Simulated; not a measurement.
# The complex V_Al-H2 in AlAs (F-43m) at charge −1

Wanted: the geometry of V_Al-H2 at charge −1 in AlAs (F-43m), and the states that it brings. We take a cell of 64 host atoms with 1 Al taken out and 2 H put in.

Main program and level: unnamed code; plane-wave PAW DFT, PBE; relaxation and single points of a defect supercell at fixed charge in a uniform background.

### Step 1. Starting point

The cell holds 65 atoms: 31 Al, 32 As and 2 H. Cell: a = 11.456 Å, b = 11.456 Å, c = 11.456 Å, α = 90.0°, β = 90.0°, γ = 90.0°. It derives from AlAs (space group F-43m). Nearest the centre at fractional (0.500, 0.500, 0.500): H64 at 0.94 Å, H65 at 0.94 Å, As46 at 2.48 Å, As8 at 2.48 Å, As53 at 2.48 Å, As31 at 2.48 Å, Al58 at 4.05 Å, Al57 at 4.05 Å. The cell carries charge −1.

As a file:

```xyz
65
Lattice="11.4558 0.0000 0.0000 0.0000 0.0000 -11.4558 0.0000 11.4558 0.0000" Properties=species:S:1:pos:R:3 pbc="T T T"
Al    0.0000    0.0000    0.0000
Al    0.0000    2.8639   -2.8639
Al    2.8639    2.8639    0.0000
Al    2.8639    0.0000   -2.8639
As    1.4320    4.2959   -1.4320
As    1.4320    1.4320   -4.2959
As    4.2959    1.4320   -1.4320
As    4.2959    4.2959   -4.2959
Al    0.0000    5.7279    0.0000
Al    0.0000    8.5918   -2.8639
Al    2.8639    8.5918    0.0000
Al    2.8639    5.7279   -2.8639
As    1.4320   10.0238   -1.4320
As    1.4320    7.1599   -4.2959
As    4.2959    7.1599   -1.4320
As    4.2959   10.0238   -4.2959
Al    0.0000    0.0000   -5.7279
Al    0.0000    2.8639   -8.5918
Al    2.8639    2.8639   -5.7279
Al    2.8639    0.0000   -8.5918
As    1.4320    4.2959   -7.1599
As    1.4320    1.4320  -10.0238
As    4.2959    1.4320   -7.1599
As    4.2959    4.2959  -10.0238
Al    0.0000    5.7279   -5.7279
Al    0.0000    8.5918   -8.5918
Al    2.8639    8.5918   -5.7279
Al    2.8639    5.7279   -8.5918
As    1.4320   10.0238   -7.1599
As    1.4320    7.1599  -10.0238
As    4.2959    7.1599   -7.1599
As    4.2959   10.0238  -10.0238
Al    5.7279    0.0000    0.0000
Al    5.7279    2.8639   -2.8639
Al    8.5918    2.8639    0.0000
Al    8.5918    0.0000   -2.8639
As    7.1599    4.2959   -1.4320
As    7.1599    1.4320   -4.2959
As   10.0238    1.4320   -1.4320
As   10.0238    4.2959   -4.2959
Al    5.7279    5.7279    0.0000
Al    5.7279    8.5918   -2.8639
Al    8.5918    8.5918    0.0000
Al    8.5918    5.7279   -2.8639
As    7.1599   10.0238   -1.4320
As    7.1599    7.1599   -4.2959
As   10.0238    7.1599   -1.4320
As   10.0238   10.0238   -4.2959
Al    5.7279    0.0000   -5.7279
Al    5.7279    2.8639   -8.5918
Al    8.5918    2.8639   -5.7279
Al    8.5918    0.0000   -8.5918
As    7.1599    4.2959   -7.1599
As    7.1599    1.4320  -10.0238
As   10.0238    1.4320   -7.1599
As   10.0238    4.2959  -10.0238
Al    5.7279    8.5918   -8.5918
Al    8.5918    8.5918   -5.7279
Al    8.5918    5.7279   -8.5918
As    7.1599   10.0238   -7.1599
As    7.1599    7.1599  -10.0238
As   10.0238    7.1599   -7.1599
As   10.0238   10.0238  -10.0238
H     5.1876    5.1876   -5.1876
H     5.1876    6.2681   -6.2681
```

The host's dielectric constants go in as inputs: 9.50 for the electrons alone, 11.56 with the ions, from a response run on this crystal (DFPT, PBE) at that run's own cell.

The cell's shortest repeat is 11.5 Å.

### Step 2. Relaxing the atoms, PBE

Each atom starts 0.05 Å or so off its site in a random direction: a symmetric start keeps its symmetry, and would miss off-centre moves and Jahn–Teller distortions. Forces are taken at the zone centre alone. The cell holds 1 electron more than the neutral one, with a uniform background that keeps it neutral on the whole.

Input file qm1.relax_smeared/input.yaml:

```yaml
crystal:
  lattice:
    - [5.72788361, 0.0, 0.0]
    - [0.0, 0.0, -5.72788361]
    - [0.0, 5.72788361, 0.0]
  atoms:
    - { symbol: Al, position: [0.0, 0.0, 0.0] }
    - { symbol: Al, position: [0.0, 0.5, 0.5] }
    - { symbol: Al, position: [0.5, 0.0, 0.5] }
    - { symbol: Al, position: [0.5, 0.5, 0.0] }
    - { symbol: As, position: [0.25, 0.25, 0.75] }
    - { symbol: As, position: [0.25, 0.75, 0.25] }
    - { symbol: As, position: [0.75, 0.25, 0.25] }
    - { symbol: As, position: [0.75, 0.75, 0.75] }
  supercell: [2, 2, 2]
  defects:
    - { vacancy: 56 }
    - { interstitial: { symbol: H, position: [0.45284, 0.45284, 0.45284] } }
    - { interstitial: { symbol: H, position: [0.45284, 0.54716, 0.54716] } }
total_charge: -1
basis:
  ecutwfc: 420
  xc_grid: 2
hamiltonian:
  xc: pbe
kpoints:
  mp_grid: { grid: [1, 1, 1] }
scf:
  occupations: { method: fermi_dirac, width: 0.01 }
  max_iter: 60
output:
  forces: true
  charged_corrections:
    epsilon: 9.5
    static_epsilon: 11.56
    defect_position: [0.5, 0.5, 0.5]
relax:
  f_tol: 0.01
  max_steps: 80
  random_displacement: { amplitude: 0.05, seed: 6967 }
checkpoint:
  write: "../qm1.relax_smeared.run"
  compress: false
  write_wavefunctions: true
  write_every: 100000
```

Run with:

```
$ dft run input.yaml --threads 4 --pin off --max-ram 7536MiB --backend cpu --events-out ev --progress --plain --runs-dir out
```

Numbers of over 12 decimals in the logs are rounded to 6 here.

The log of the run:

```text
[... repeated set-up lines and file paths are left out, and long positions are rounded to six places ...]
Engine: dft, aarch64-unknown-linux-gnu
Pseudopotentials: kind: paw
Pseudopotential: Al, paw, valence charge 3, recommended cutoff 420 eV (normal), Al.paw
Pseudopotential: As, paw, valence charge 15, recommended cutoff 420 eV (normal), As.paw
Pseudopotential: H, paw, valence charge 1, recommended cutoff 420 eV (normal), H.paw
Functional definition: PBE
  parameter kappa = 0.804
  parameter beta = 0.066725
  exchange = pbe_x(kappa = kappa, mu = beta*pi^2/3)
  correlation = pbe_c(beta = beta)
Crystal: 65 atoms, lattice volume = 1503.393 Å³
Basis set: ecut = 420 eV, 29423 PW (Γ), exchange–correlation on 160×160×160 points (8 copies of the dense FFT grid, shifted against one another)
Bands: 353, of which v1, the nominal top of the filled ones, is band 288 counted from 1 (287 counted from 0)
Symmetry: 1 space group operations
k-points: 1
Non-local potential: Al, projectors of the file, l = 0: 2, l = 1: 2, l = 2: 1
Non-local potential: As, projectors of the file, l = 0: 2, l = 1: 2, l = 2: 3, l = 3: 1
Non-local potential: H, projectors of the file, l = 0: 2, l = 1: 1
PAW form: soft (Blöchl's): semilocal exchange-correlation on the pseudo side does not see the compensation charge
PAW one-centre angular grid: Al, 110 points (default); XC on 64 Gauss nodes
PAW one-centre angular grid: As, 590 points (default); XC on 64 Gauss nodes
PAW one-centre angular grid: H, 110 points (default); XC on 64 Gauss nodes
Initial density: superposition of atomic densities (neutral atoms scaled as one to the charged cell's electrons: chi_scale 0, normalization atom), corrected by the library's trained network
Initial wavefunctions: pseudopotential atomic-orbital guess
Functional: x = pbe(κ = 0.804, μ = 0.219515), c = pbe(β = 0.066725)
SCF iter   1: F=—  HF=-172108.018262 eV  |F-HF|=—  |Δ(HF+E_count)|=         —  Δρ=3.86e-3  dr2=3.96e-1  ethr=1.77e-3  ⟨swp⟩=6.0  Hψ=1342  notcnv=0  defer=13
preconditioner: auto → Resta (q_TF=auto, 2.325 Å⁻¹)  ε∞=4.4  [insulator: Δε(μ)=0.812 eV  Ē_g=8.313 eV  σ=0.010 eV  W_gap=1.00  n_scr=304 (ndim 8)  ℏωp=15.3 eV  f_vac=0.011  D(μ)=0.00/eV (n_scr^D=0)  ε∞_Penn≈4.4]
SCF iter   2: F=—  HF=-172107.883710 eV  |F-HF|=—  |Δ(HF+E_count)|=   1.35e-1  Δρ=2.01e-3  dr2=7.91e-2  ethr=6.88e-5  ⟨swp⟩=2.0  Hψ=455  notcnv=0  defer=57
SCF iter   3: F=—  HF=-172107.847687 eV  |F-HF|=—  |Δ(HF+E_count)|=   3.60e-2  Δρ=5.62e-4  dr2=5.19e-3  ethr=1.37e-5  ⟨swp⟩=3.0  Hψ=444  notcnv=0  defer=57
SCF iter   4: F=—  HF=-172107.845904 eV  |F-HF|=—  |Δ(HF+E_count)|=   1.78e-3  Δρ=1.49e-4  dr2=4.79e-4  ethr=9.02e-7  ⟨swp⟩=2.0  Hψ=592  notcnv=0  defer=57
SCF iter   5: F=—  HF=-172107.846812 eV  |F-HF|=—  |Δ(HF+E_count)|=   9.08e-4  Δρ=4.51e-5  dr2=5.47e-5  ethr=8.31e-8  ⟨swp⟩=2.0  Hψ=631  notcnv=0  defer=57
SCF iter   6: F=—  HF=-172107.846827 eV  |F-HF|=—  |Δ(HF+E_count)|=   1.41e-5  Δρ=1.75e-5  dr2=6.89e-6  ethr=9.50e-9  ⟨swp⟩=2.0  Hψ=564  notcnv=0  defer=57
SCF iter   7: F=-172107.846831 eV  HF=-172107.846832 eV  |F-HF|=1.11e-6  |Δ(HF+E_count)|=   5.62e-6  Δρ=5.77e-6  dr2=7.67e-7  ethr=4.34e-10  ⟨swp⟩=4.0  Hψ=1071  notcnv=0
SCF 1 converged in 7 iterations: F = -172107.846831 eV  dr2 = 7.67e-7
  greatest PAW one-centre occupation: 0.999 electrons in one spin orbital (limit 2), on the As atom at site 30 (counted from 0), in its partial waves of l = 2
relax step   1: F+E_penalty+E_count = -172107.84683102 eV  Δ(F+E_penalty+E_count) = +0.000e0 eV  max|allowed force component| = 1.081e0 eV/Å  Δτ_max = 0.0000 Å  (7 SCF iters, dr2 threshold 2.50e-6 eV, accepted)
[... the SCF cycles and remarks between the steps are left out from here to the last step ...]
relax step   2: F+E_penalty+E_count = -172109.10652242 eV  Δ(F+E_penalty+E_count) = -1.260e0 eV  max|allowed force component| = 2.346e-1 eV/Å  Δτ_max = 0.1966 Å  (5 SCF iters, dr2 threshold 7.30e-5 eV, accepted)
relax step   3: F+E_penalty+E_count = -172109.19734951 eV  Δ(F+E_penalty+E_count) = -9.083e-2 eV  max|allowed force component| = 8.085e-2 eV/Å  Δτ_max = 0.0845 Å  (6 SCF iters, dr2 threshold 3.44e-6 eV, accepted)
relax step   4: F+E_penalty+E_count = -172109.20174543 eV  Δ(F+E_penalty+E_count) = -4.396e-3 eV  max|allowed force component| = 8.211e-2 eV/Å  Δτ_max = 0.0393 Å  (6 SCF iters, dr2 threshold 4.09e-7 eV, accepted)
relax step   5: F+E_penalty+E_count = -172109.20646912 eV  Δ(F+E_penalty+E_count) = -4.724e-3 eV  max|allowed force component| = 1.456e-2 eV/Å  Δτ_max = 0.0169 Å  (5 SCF iters, dr2 threshold 8.01e-7 eV, accepted)
relax step   6: F+E_penalty+E_count = -172109.20668449 eV  Δ(F+E_penalty+E_count) = -2.154e-4 eV  max|allowed force component| = 1.484e-2 eV/Å  Δτ_max = 0.0217 Å  (5 SCF iters, accepted)
SCF iter   1: F=—  HF=-172109.205781 eV  |F-HF|=—  |Δ(HF+E_count)|=         —  Δρ=1.78e-4  dr2=2.92e-4  ethr=5.34e-7  ⟨swp⟩=4.0  Hψ=865  notcnv=0  defer=61
SCF iter   2: F=—  HF=-172109.205768 eV  |F-HF|=—  |Δ(HF+E_count)|=   1.26e-5  Δρ=1.01e-4  dr2=9.43e-5  ethr=5.07e-8  ⟨swp⟩=2.0  Hψ=407  notcnv=0  defer=61
SCF iter   3: F=—  HF=-172109.206954 eV  |F-HF|=—  |Δ(HF+E_count)|=   1.19e-3  Δρ=6.58e-6  dr2=7.33e-7  ethr=1.64e-8  ⟨swp⟩=2.0  Hψ=420  notcnv=0  defer=61
SCF iter   4: F=—  HF=-172109.206955 eV  |F-HF|=—  |Δ(HF+E_count)|=   2.44e-7  Δρ=2.35e-6  dr2=1.05e-7  ethr=1.74e-11  ⟨swp⟩=4.0  Hψ=1195  notcnv=0
SCF iter   5: F=-172109.206955 eV  HF=-172109.206955 eV  |F-HF|=2.10e-9  |Δ(HF+E_count)|=   2.37e-8  Δρ=8.54e-7  dr2=1.51e-8  ethr=1.74e-11  ⟨swp⟩=4.0  Hψ=1197  notcnv=0
SCF 7 converged in 5 iterations: F = -172109.206955 eV  dr2 = 1.51e-8
relax step   7: F+E_penalty+E_count = -172109.20695468 eV  Δ(F+E_penalty+E_count) = -2.702e-4 eV  max|allowed force component| = 1.755e-3 eV/Å  Δτ_max = 0.0099 Å  (5 SCF iters, accepted)
NSCF: frozen V_eff on 1 k-points
the band table was solved once a step of the walk had ended and its energy, with any forces and stress, was formed, with the checks that follow a solve (1447 applications of the Hamiltonian). They found nothing against the state; [...]
SCF converged after 5 iterations
Free energy (F): -172109.206955 eV
Harris-Foulkes:  -172109.206955 eV  (|F-HF|=2.10e-9)
Internal energy: -172109.206955 eV  (E = F + TS)
E sigma→0 (E₀):  -172109.206955 eV
Fermi energy:    6.825577 eV
--- Per-component energies (eV) ---
  E_band       = -8741.085918
  E_kinetic    = 4052.360593
  E_local      = -68688.356487  (includes V_loc(G=0)·N_el)
  E_nonlocal   = -21129.194570
  E_hartree    = 36600.962973
  E_xc         = -3784.788280
  E_vxc        = -3458.333299  (∫ρ·V_xc dr)
  E_paw        = -73233.594553  (= ΣΔE_a)
  E_vpaw       = 7280.513094  (= ΣTr[D̂ρ^β])
  E_aug_tail   = -0.002107  (compensation charges beyond the density's cutoff)
  E_ewald      = -45926.594524
  E_smearing   = -0.000000  (= −TS)
  E_closure    = -0.000000  (closes the sum)
  E_deformation_potential = -12.365993  (in the stress; not in F)
  Σ components = -172109.206955   (vs F -172109.206955, Δ=0.00e0)
--- Forces (eV/Å), atoms counted from 1 ---
  atom   1  Al     0.00034531     0.00010323     0.00018407
  atom   2  Al    -0.00031296    -0.00028849     0.00005542
  [... 5 atoms left out ...]
  atom   8  As    -0.00017358     0.00157044    -0.00169090
  [... 10 atoms left out ...]
  atom  19  Al     0.00001683    -0.00031051     0.00018680
  [... 7 atoms left out ...]
  atom  27  Al     0.00055490    -0.00011092     0.00004848
  [... 3 atoms left out ...]
  atom  31  As    -0.00003577    -0.00031843     0.00091387
  [... 10 atoms left out ...]
  atom  42  Al    -0.00071095     0.00067763     0.00049331
  [... 1 atom left out ...]
  atom  44  Al    -0.00036495     0.00013113    -0.00013558
  [... 1 atom left out ...]
  atom  46  As     0.00057579    -0.00065111    -0.00002836
  [... 6 atoms left out ...]
  atom  53  As     0.00044585     0.00058620     0.00018497
  [... 10 atoms left out ...]
  atom  64  H     -0.00034643    -0.00071991     0.00004887
  atom  65  H     -0.00069003     0.00034722     0.00041379
  max |Σ_I F_I| component: 3.47e-6 eV/Å
--- Charged-cell corrections in eV (Makov–Payne, q = -1.000 e, ε = 11.560) ---
  F (periodic)     = -172109.206955  (uncorrected; the corrections below are reported, never added to it)
  E_corr1          = +0.154257  (monopole, q²α_M/2εL)
  F Makov-Payne    = -172109.052698  (F + E_corr1; no measured alignment; for a localised charge, not one spread in a band: unchecked)
  no potential alignment in this run, which stands beside a crystal: run the host's input off dft write-host-input, and read the two finished runs by dft place-levels (neither reads a slab, a wire or a sheet, whose cell leaves a vacuum)
--- Band table (eV) ---
  k-point 0: bands = ["-28.8007", "-28.8006", "-28.7570", "-28.7569", [... 345 left out ...] "11.4307", "11.4463", "11.4570", "11.4646"]
--- Relaxed structure (7 steps of the walk, 7 accepted, 0 SCFs on fresh bases) ---
  F+E_penalty+E_count = -172109.20695468 eV   max|allowed force component| = 1.755e-3 eV/Å
  atoms:
    - { symbol: Al, position: [0.001065, -0.000334, -0.000187] }
    - { symbol: Al, position: [-0.000596, 0.251257, 0.251407] }
    [... 5 atoms left out ...]
    - { symbol: As, position: [0.363544, 0.361191, 0.361366] }
    [... 10 atoms left out ...]
    - { symbol: Al, position: [0.248518, 0.502782, 0.244478] }
    [... 7 atoms left out ...]
    - { symbol: Al, position: [0.248514, 0.496549, 0.755154] }
    [... 3 atoms left out ...]
    - { symbol: As, position: [0.363551, 0.638129, 0.638254] }
    [... 10 atoms left out ...]
    - { symbol: Al, position: [0.510537, 0.253477, 0.746002] }
    [... 1 atom left out ...]
    - { symbol: Al, position: [0.746134, 0.256269, 0.507490] }
    [... 1 atom left out ...]
    - { symbol: As, position: [0.614850, 0.383733, 0.615771] }
    [... 6 atoms left out ...]
    - { symbol: As, position: [0.614848, 0.615589, 0.383866] }
    [... 10 atoms left out ...]
    - { symbol: H, position: [0.444221, 0.435271, 0.435622] }
    - { symbol: H, position: [0.444278, 0.564080, 0.564024] }
```

It took 2.2 min on 4 threads of Arm Neoverse N1, shared host; peak memory 1.8 GiB.

Step by step:

```csv
step,energy less that of the first step (eV),largest force component (eV/Å)
1,0.0000,1.0807
2,-1.2597,0.2346
3,-1.3505,0.0809
4,-1.3549,0.0821
5,-1.3596,0.0146
6,-1.3599,0.0148
7,-1.3601,0.0018
```

The atoms that moved most (Å, from the sites as typed, ahead of the random displacement, the mean shift of all atoms taken out):

```csv
atom,dx,dy,dz,length
H65,-0.099,0.195,-0.198,0.295
H64,-0.100,-0.195,0.197,0.295
As8,-0.132,-0.154,0.154,0.255
As31,-0.132,0.154,-0.154,0.255
As53,-0.117,0.104,0.104,0.188
As46,-0.117,-0.104,-0.104,0.188
Al50,0.120,0.044,0.044,0.135
Al42,0.120,-0.044,-0.044,0.135
```

The largest force component ends at 0.0018 eV/Å, within the tolerance of 0.01 eV/Å. The energy fell by 1.36 eV, counted from the randomly displaced start.

Neighbours of the ideal centre at the end:

```csv
atom,distance (Å)
H65,1.218
H64,1.226
As53,2.292
As46,2.294
As31,2.731
As8,2.738
Al59,3.964
Al58,3.965
Al51,3.968
Al44,3.969
Al50,3.989
Al42,3.992
```

Neighbours of the added atoms: H64: As8 1.52, H65 2.08, As46 2.90 Å; H65: As31 1.52, H64 2.08, As53 2.90 Å.

[end of part 1 of 2]

[Logs are printed without paths, hosts, clocks, repeated set-up lines and the standing remarks that a program may print on its own settings, such as how far it seeks lower states.]

[Hosts, paths, dates, database ids (printed as entryN), source tags and the programs' standing remarks are cut or masked in the printed files.]

[A defect's name tells the site on which it was built; relaxed atoms can leave that site.]

[For some hosts the program warned that the k-mesh of the response run may be too coarse for force constants and the static dielectric constant; such warnings are not shown here.]
